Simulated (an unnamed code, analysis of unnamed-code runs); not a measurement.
# LiBr (Fm-3m): V_Br, q = 0, part 2 of 2

Wanted: the geometry of V_Br at charge 0 in LiBr (Fm-3m), and the states that it brings. We take a cell of 128 host atoms with 1 Br taken out.

unnamed code; plane-wave PAW DFT, PBE; relaxation and single points of a defect supercell.

So far: The starting structure; Geometry, PBE.

## 3. Single point

Level of this step: plane-wave PAW DFT, PBE; single point of a neutral defect supercell on the structure relaxed with PBE (unnamed code).

This run also reports how far each state near the gap is spread, and the spin density at the nuclei.

The input, q0_M1.point/input.yaml:

```yaml
crystal:
  checkpoint: "../q0_M1.relax_smeared.run"
  host: checkpoint
basis:
  ecutwfc: 420
  xc_grid: 2
hamiltonian:
  xc: pbe
kpoints:
  mp_grid: { grid: [1, 1, 1] }
magnetization:
  spin_polarized: true
  initial_magnetization: 1
  spin_locking: { lock_magnetization: hard }
scf:
  occupations: { method: fermi_dirac, width: 0.01 }
  max_iter: 80
output:
  forces: true
  eigenvalues: true
  charged_corrections:
    epsilon: 3.56
    static_epsilon: 12.63
    defect_position: [0.375, 0.375, 0.625]
  eigenstates: { localisation: true }
  populations: true
  efg: {}
  band_densities: [{ bands: [v1, v1] }, { bands: [c1, c1] }]
  write_density: true
  write_potential: true
  volumetric_format: npy
checkpoint:
  read: "../q0_M1.relax_smeared.run"
  write: "../q0_M1.point.run"
  compress: false
  write_wavefunctions: false
  write_every: 100000
```

Started as:

```console
dft run input.yaml --threads 4 --pin off --max-ram 7536MiB --backend cpu --events-out ev --progress --plain --runs-dir out
```

Numbers of over 12 decimals in the logs are rounded to 6 here.

The program printed:

```text
[...]
crystal.checkpoint: the structure is that of <dir>, a `relax` run, at its step 3: its result, under pbe at a charge of 0 e; 127 atoms read, 0 with a starting moment; crystal.structure_sha256 for this input is
[...]
Crystal: 127 atoms, lattice volume = 2674.915 Å³
Basis set: ecut = 420 eV, 52201 PW (Γ), exchange–correlation on 216×216×216 points (8 copies of the dense FFT grid, shifted against one another)
Bands: 444, of which v1, the nominal top of the filled ones, is band 317 counted from 1 (316 counted from 0)
Symmetry: 1 space group operations
[...]
k-points: 1
[...]
Stability of the state it starts from, as read at its close in the collinear treatment: not read negative (Ritz values of 1 − χ₀K, real part plus size of imaginary part, from 0.98 to 1.1, by its mixing steps under no symmetry); [...]
Starting moments: Σ|m| = 1 μB on 127 of 127 sites; this step starts from the density that it was given
[...]
SCF iter   1: F=—  HF=-188633.700868 eV  |F-HF|=—  |Δ(HF+E_count)|=         —  Δρ=4.85e-7 (↑4.66e-7 ↓4.85e-7)  dr2=3.06e-8  dr2_m=1.30e-10  M=1.000 μB ∫|m|=1.032 μB  β_m=0.30  ethr=1.53e-11  ⟨swp⟩=5.0  Hψ=2093  notcnv=0
[...]
SCF iter   2: F=-188633.700868 eV  HF=-188633.700868 eV  |F-HF|=1.14e-8  |Δ(HF+E_count)|=   8.88e-9  Δρ=3.70e-7 (↑3.56e-7 ↓3.70e-7)  dr2=1.81e-8  dr2_m=8.19e-11  M=1.000 μB ∫|m|=1.032 μB  ethr=4.83e-12  ⟨swp⟩=6.5  Hψ=3680  notcnv=0
SCF 1 converged in 2 iterations: F = -188633.700868 eV  dr2 = 1.81e-8
[...]
SCF converged after 2 iterations
[...]
Magnetization: 1.0000 μB (317.0000 up, 316.0000 down)
Absolute magnetization: 1.0320 μB (∫|ρ↑−ρ↓|, with the PAW one-centre terms)
[...]
Per-site moments (μB) at R_I (Å): [(1.5313662760279153e-5, 1.134450), (0.000130724, 1.135285), (0.000116401, 1.135762), [... 124 left out ...]
Free energy (F): -188633.700868 eV
[...]
Internal energy: -188633.700868 eV  (E = F + TS)
E sigma→0 (E₀):  -188633.700868 eV
Fermi energy:    5.875920 (↑ 6.176832, ↓ 4.118288) eV
[...]
--- Forces (eV/Å), atoms counted from 1 ---
  atom   1  Li    -0.00129414     0.00217760     0.00125661
  atom   2  Br     0.00138930     0.00582974    -0.00196030
  [... 13 atoms left out ...]
  atom  16  Br    -0.00533194     0.00152627     0.00124163
  [... 5 atoms left out ...]
  atom  22  Br    -0.00101638     0.00093827     0.00061931
  [... 23 atoms left out ...]
  atom  46  Li     0.00158512    -0.00271015    -0.00141961
  atom  47  Br     0.00097847    -0.00016803     0.00120182
  [... 4 atoms left out ...]
  atom  52  Li    -0.00176615    -0.00628727    -0.00002486
  atom  53  Br    -0.00118687     0.00179768     0.00100761
  atom  54  Li     0.00393685    -0.00472173     0.00032429
  [... 21 atoms left out ...]
  atom  76  Li    -0.00447535    -0.00139732    -0.00326355
  [... 1 atom left out ...]
  atom  78  Li    -0.00325802     0.00477584     0.00385360
  [... 5 atoms left out ...]
  atom  84  Li     0.00114773    -0.00280158     0.00475344
  [... 43 atoms left out ...]
  max |Σ_I F_I| component: 2.27e-5 eV/Å
--- PAW observables at the nuclei: V_zz in 10²¹ V/m², potentials from the cell's mean, atoms counted from 1 ---
  [... 30 lines on atoms farther from the defect left out ...]
  atom  16  Br V_zz =    +1.712563   η = 0.1026   by run symmetry: allowed
            electrostatic potential = -4905.221479 V   contact ρ = 293236.678219 e/Å³   contact ρ_s (e/Å³): all electrons +0.476394, valence +0.467469
  [... 10 lines on atoms farther from the defect left out ...]
  atom  22  Br V_zz =    +1.771989   η = 0.1198   by run symmetry: allowed
[...]
atom  46  Li V_zz =    +0.020865   η = 0.0244   by run symmetry: allowed
[...]
atom  47  Br V_zz =    +1.791834   η = 0.1067   by run symmetry: allowed
[...]
atom  52  Li V_zz =    +0.021356   η = 0.0244   by run symmetry: allowed
[...]
atom  53  Br V_zz =    +1.680387   η = 0.1252   by run symmetry: allowed
[...]
atom  54  Li V_zz =    +0.021284   η = 0.0259   by run symmetry: allowed
[...]
atom  76  Li V_zz =    +0.020991   η = 0.0988   by run symmetry: allowed
[...]
atom  78  Li V_zz =    +0.019876   η = 0.0409   by run symmetry: allowed
[...]
atom  84  Li V_zz =    +0.022599   η = 0.0674   by run symmetry: allowed
[...]
--- Band table (eV) ---
[...]
--- Löwdin populations: 127 sites ---
  site symbol       q [e]    m [muB]
     0     Li      2.3762     0.0001
     1     Br      7.5602     0.0002
  [... 13 atoms left out ...]
    15     Br      7.5612     0.0109
  [... 5 atoms left out ...]
    21     Br      7.5610     0.0109
  [... 23 atoms left out ...]
    45     Li      2.4227     0.0865
    46     Br      7.5611     0.0110
  [... 4 atoms left out ...]
    51     Li      2.4240     0.0888
    52     Br      7.5612     0.0109
    53     Li      2.4236     0.0879
  [... 21 atoms left out ...]
    75     Li      2.4237     0.0881
  [... 1 atom left out ...]
    77     Li      2.4237     0.0883
  [... 5 atoms left out ...]
    83     Li      2.4235     0.0878
  [... 43 atoms left out ...]
  spilling = 0.006798 (of n_electrons = 633.000000)
--- Band densities, each state counted as filled ---
  window                                       electrons  max residual (eV)  cut levels
  bands: [v1, v1]                    1.000000 + 1.000000             2.9e-4           0
  bands: [c1, c1]                    1.000000 + 1.000000             1.4e-4           0
```

It took 26 s on 4 threads of AMD EPYC 9R45, shared host; peak memory 5.7 GiB.

States next to the filling edge at the first k-point, on the run's own zero (eigenstates.tsv). The participation number counts the atoms that a state is spread over, of 127; bands count from 0.

| spin | band | energy (eV) | occupation | participation | largest share on | share |
| --- | --- | --- | --- | --- | --- | --- |
| down | 310 | 1.782 | 1.00 | 40.5 | Br71 | 0.06 |
| down | 311 | 1.788 | 1.00 | 37.6 | Br83 | 0.07 |
| down | 312 | 1.788 | 1.00 | 37.4 | Br20 | 0.07 |
| down | 313 | 1.905 | 1.00 | 71.5 | Br83 | 0.02 |
| down | 314 | 1.905 | 1.00 | 70.8 | Br121 | 0.02 |
| down | 315 | 1.906 | 1.00 | 70.7 | Br121 | 0.02 |
| down | 316 | 6.321 | 0.00 | 17.1 | Li52 | 0.10 |
| down | 317 | 6.994 | 0.00 | 102.7 | Li52 | 0.02 |
| down | 318 | 7.556 | 0.00 | 106.1 | Br97 | 0.01 |
| down | 319 | 7.556 | 0.00 | 106.4 | Br103 | 0.01 |
| down | 320 | 7.556 | 0.00 | 105.6 | Br18 | 0.01 |
| up | 311 | 1.786 | 1.00 | 37.6 | Br83 | 0.07 |
| up | 312 | 1.786 | 1.00 | 37.4 | Br20 | 0.07 |
| up | 313 | 1.904 | 1.00 | 71.2 | Br83 | 0.02 |
| up | 314 | 1.904 | 1.00 | 70.4 | Br121 | 0.02 |
| up | 315 | 1.905 | 1.00 | 70.3 | Br121 | 0.02 |
| up | 316 | 5.431 | 1.00 | 10.8 | Li52 | 0.12 |
| up | 317 | 6.922 | 0.00 | 120.7 | Li122 | 0.01 |
| up | 318 | 7.551 | 0.00 | 107.7 | Br97 | 0.01 |
| up | 319 | 7.551 | 0.00 | 110.8 | Li3 | 0.01 |
| up | 320 | 7.551 | 0.00 | 109.2 | Li56 | 0.01 |
| up | 321 | 7.606 | 0.00 | 97.9 | Br121 | 0.03 |

Under PBE at the zone centre alone, the highest filled state is spin up, spread over 11 of 127 atoms, and the lowest empty one, 0.89 eV above it, is spin down, spread over 17 of 127 atoms.

Löwdin populations of the atoms near the centre, and their excess over far atoms of the same element, which can also hold differences between inequivalent host sites (the log counts sites from 0):

| atom | distance from the centre (Å) | electrons | excess |
| --- | --- | --- | --- |
| Li52 | 2.72 | 2.424 | 0.047 |
| Li54 | 2.72 | 2.424 | 0.047 |
| Li78 | 2.72 | 2.424 | 0.047 |
| Li84 | 2.73 | 2.424 | 0.047 |
| Li76 | 2.73 | 2.424 | 0.047 |
| Li46 | 2.73 | 2.423 | 0.046 |
| Br22 | 3.86 | 7.561 | 0.001 |
| Br47 | 3.86 | 7.561 | 0.001 |

The atoms' spheres hold 0.23 of the 1 μB, none over 0.03 μB.

Contact couplings A = (2/3) μ0 ge μB gN μN ρs / (2S h), for each element's most abundant magnetic isotope:

| atom | isotope | distance from the centre (Å) | contact spin density (e/Å³) | A (MHz) |
| --- | --- | --- | --- | --- |
| Br69 | 79Br | 3.87 | 0.483 | 80.5 |
| Br51 | 79Br | 3.87 | 0.481 | 80.1 |
| Br22 | 79Br | 3.86 | 0.480 | 79.9 |
| Br77 | 79Br | 3.87 | 0.480 | 79.9 |
| Br40 | 79Br | 3.86 | 0.479 | 79.8 |
| Br44 | 79Br | 3.87 | 0.479 | 79.8 |
| Br47 | 79Br | 3.86 | 0.479 | 79.7 |
| Br53 | 79Br | 3.86 | 0.479 | 79.7 |
| Br38 | 79Br | 3.87 | 0.478 | 79.6 |
| Br14 | 79Br | 3.86 | 0.477 | 79.5 |

Spin density in the ac plane at fractional y = 0.375, through the centre, with atoms of Br within 0.45 Å of it.

Ten even steps from '0' (-0.02 × 1e-2 e/Å³) to '9' (3.14 × 1e-2 e/Å³), each cell a mean:
```
00000000000000000000000000000000000000000000
00000000000000000000000000000000000000000000
00000000000000000000000000000000000000000000
00000001000000000000000000000000000000000000
00000000000011000000000000000000000000000000
00000000001233322100000000000000000000000000
00000000012456665432100000000000000000000000
00000000013467888765310000000000000000000000
00000000002357999987532000000000000000000000
00000001000236789998753100000000000000000000
00000000000013467888754210000000000000000000
00000000000000124455543210000000000000000000
00000000000000000122221100000000000000000000
00000000000000000000000000000000000000000000
00000000000000000000000000100000000000000000
00000000000000000000000000000000000000000000
00000000000000000000000000000000000000000000
00000000000000000000000000000000000000000000
00000000000000000000000000000000000000000000
00000000000000000000000000000000000000000000
00000000000000000000000000000000000000000000
00000000000000000000000000000000000000000000
00000000000000000000000000000000000000000000
00000000000000000000000000000000000000000000
```
Columns run along a (15.6 Å), rows up along c (15.6 Å). Atoms in or near the plane, at fractional coordinates: Br at (0.13, 0.12), Br at (0.13, 0.37), Br at (0.13, 0.62), Br at (0.13, 0.87), Br at (0.38, 0.12), Br at (0.38, 0.38), Br at (0.38, 0.87), Br at (0.63, 0.12), Br at (0.62, 0.38), Br at (0.62, 0.62), Br at (0.63, 0.87), Br at (0.88, 0.12), Br at (0.88, 0.37), Br at (0.88, 0.62) and more.

Electrostatic potential energy in the ac plane at fractional y = 0.375, through the centre, with atoms of Br within 0.45 Å of it. With pseudopotentials it is smooth inside the atoms' cores, unlike the true potential.

Ten even steps from '0' (-70 eV) to '9' (8 eV), each cell a mean:
```
99999999999999999999999999999999999999999999
99975689999999756899999987568999999965689999
99950014899998400158999985001589999840015899
99985101699999841016999998510169999985101699
99999877899999998778999999987789999999877899
99999999999999999999999999999999999999999999
99999999999999999999999999999999999999999999
99975689999999999999999986568999999965689999
99950004899999999999999984001589999840005899
99985101699999999999999998410279999985102699
99999877899999999999999999987789999999877899
99999999999999999999999999999999999999999999
99999999999999999999999999999999999999999999
99865689999998655799999986457999999865689999
99850014899999500048999984001589999840015899
99985101699999851026999998510279999985102699
99999877899999999878999999987789999999877899
99999999999999999999999999999999999999999999
99999999999999999999999999999999999999999999
99875689999998656899999987568999999965689999
99850014899998400058999985001489999840005899
99985102699999851026999998510269999985102699
99999877899999998778999999987789999999877899
99999999999999999999999999999999999999999999
```
Columns run along a (15.6 Å; values clipped at the 3rd and 97th percentile), rows up along c (15.6 Å). Atoms in or near the plane, at fractional coordinates: Br at (0.13, 0.12), Br at (0.13, 0.37), Br at (0.13, 0.62), Br at (0.13, 0.87), Br at (0.38, 0.12), Br at (0.38, 0.38), Br at (0.38, 0.87), Br at (0.63, 0.12), Br at (0.62, 0.38), Br at (0.62, 0.62), Br at (0.63, 0.87), Br at (0.88, 0.12), Br at (0.88, 0.37), Br at (0.88, 0.62) and more.

Valence density in the ac plane at fractional y = 0.375, through the centre, with atoms of Br within 0.45 Å of it. It is the smooth field of the valence electrons, not physical close to the nuclei.

Values in units of 1e-1 e/Å³, 13 rows by 16 columns, each cell a mean:
```
1.5 4.7 2.3 0.5 1.6 4.7 2.2 0.4 1.6 5.0 2.3 0.4 1.6 5.0 2.4 0.4
1.5 8.5 7.9 2.7 1.7 8.5 8.0 2.5 1.7 8.5 8.0 2.6 1.7 8.5 8.0 2.6
0.5 2.2 6.1 3.0 0.5 2.3 6.2 2.8 0.5 2.2 6.0 2.7 0.5 2.1 6.0 2.8
1.1 2.7 1.2 0.4 0.3 0.3 0.4 0.5 1.2 2.6 1.1 0.5 1.2 2.6 1.1 0.5
1.9 9.0 7.2 1.9 0.3 0.3 0.3 0.3 2.2 9.1 7.1 1.6 2.1 9.0 7.2 1.7
0.5 3.7 7.8 3.7 0.4 0.3 0.3 0.3 0.5 4.1 7.9 3.3 0.6 3.9 7.9 3.5
0.8 1.2 0.9 0.7 0.8 1.3 0.5 0.3 0.8 1.3 0.9 0.7 0.8 1.2 0.9 0.7
2.2 8.6 6.1 1.1 2.2 8.6 6.2 1.1 2.3 8.7 6.1 1.0 2.2 8.6 6.1 1.0
0.8 5.7 8.6 3.7 0.8 5.5 8.6 3.7 0.8 5.7 8.6 3.5 0.8 5.7 8.7 3.7
0.5 0.8 1.5 1.1 0.6 0.8 1.4 1.1 0.5 0.8 1.4 1.1 0.5 0.8 1.5 1.1
2.0 7.2 4.4 0.6 2.1 7.2 4.4 0.6 2.0 7.3 4.4 0.6 2.0 7.2 4.4 0.6
1.2 7.2 8.7 3.4 1.2 7.1 8.7 3.4 1.2 7.2 8.7 3.4 1.2 7.2 8.7 3.4
0.4 1.0 3.3 1.9 0.5 1.0 3.3 1.9 0.5 1.0 3.3 1.9 0.5 1.0 3.3 1.9
```
Columns run along a (15.6 Å), rows up along c (15.6 Å). Atoms in or near the plane, at fractional coordinates: Br at (0.13, 0.12), Br at (0.13, 0.37), Br at (0.13, 0.62), Br at (0.13, 0.87), Br at (0.38, 0.12), Br at (0.38, 0.38), Br at (0.38, 0.87), Br at (0.63, 0.12), Br at (0.62, 0.38), Br at (0.62, 0.62), Br at (0.63, 0.87), Br at (0.88, 0.12), Br at (0.88, 0.37), Br at (0.88, 0.62) and more.

From the caveats of place-levels on the PBE run of this state at the zone centre alone, each cut to its opening words:

- charge 0 (1 μB): its only k-point is the zone centre, where a defect's energies can be off by tenths of an eV or more

## 4. Outcome

```yaml
charge: 0
total_moment: 1.00 μB, locked in the input
energy_gained_in_the_first_finished_relaxation_of_this_state_as_set_up: 0.27 eV, from the randomly displaced start
largest_displacement_from_the_ideal_sites: 0.04 Å
atoms_nearest_to_the_centre: Li 2.72, Li 2.72, Li 2.72, Li 2.73, Li 2.73, Li 2.73 Å
highest_filled_state_at_the_first_k_point: spin up, spread over 11 of 127 atoms
lowest_empty_state_at_the_first_k_point: 0.89 eV above it, spin down, spread over 17 of 127 atoms
largest_contact_hyperfine_coupling: 80 MHz (79Br, Br69)
```

**Reading.** At charge 0 the cell relaxes by 0.27 eV from its start (a figure that depends in part on that start) in its first finished relaxation; after the last one (PBE) atoms stand up to 0.04 Å from the ideal sites; at the first k-point the highest filled state is spread over 11 of 127 atoms and the lowest empty one lies 0.89 eV above it. place-levels (PBE) holds charge 0 at 1 μB, and puts (+1/0) at 3.95 eV above the valence top, with a gap of 4.91 eV. The energy fell by 0.272 eV from the randomly displaced start; against the sites as typed, Li52 ends farthest off, by 0.04 Å, once the mean shift is taken out. Keep in mind: PBE makes the gap too small and tends to spread out bound carriers.

[Logs are printed without paths, hosts, clocks, repeated set-up lines and the standing remarks that a program may print on its own settings, such as how far it seeks lower states.]

[Hosts, paths, dates, database ids (printed as entryN), source tags and the programs' standing remarks are cut or masked in the printed files.]

[A defect's name tells the site on which it was built; relaxed atoms can leave that site.]

[For some hosts the program warned that the k-mesh of the response run may be too coarse for force constants and the static dielectric constant; such warnings are not shown here.]
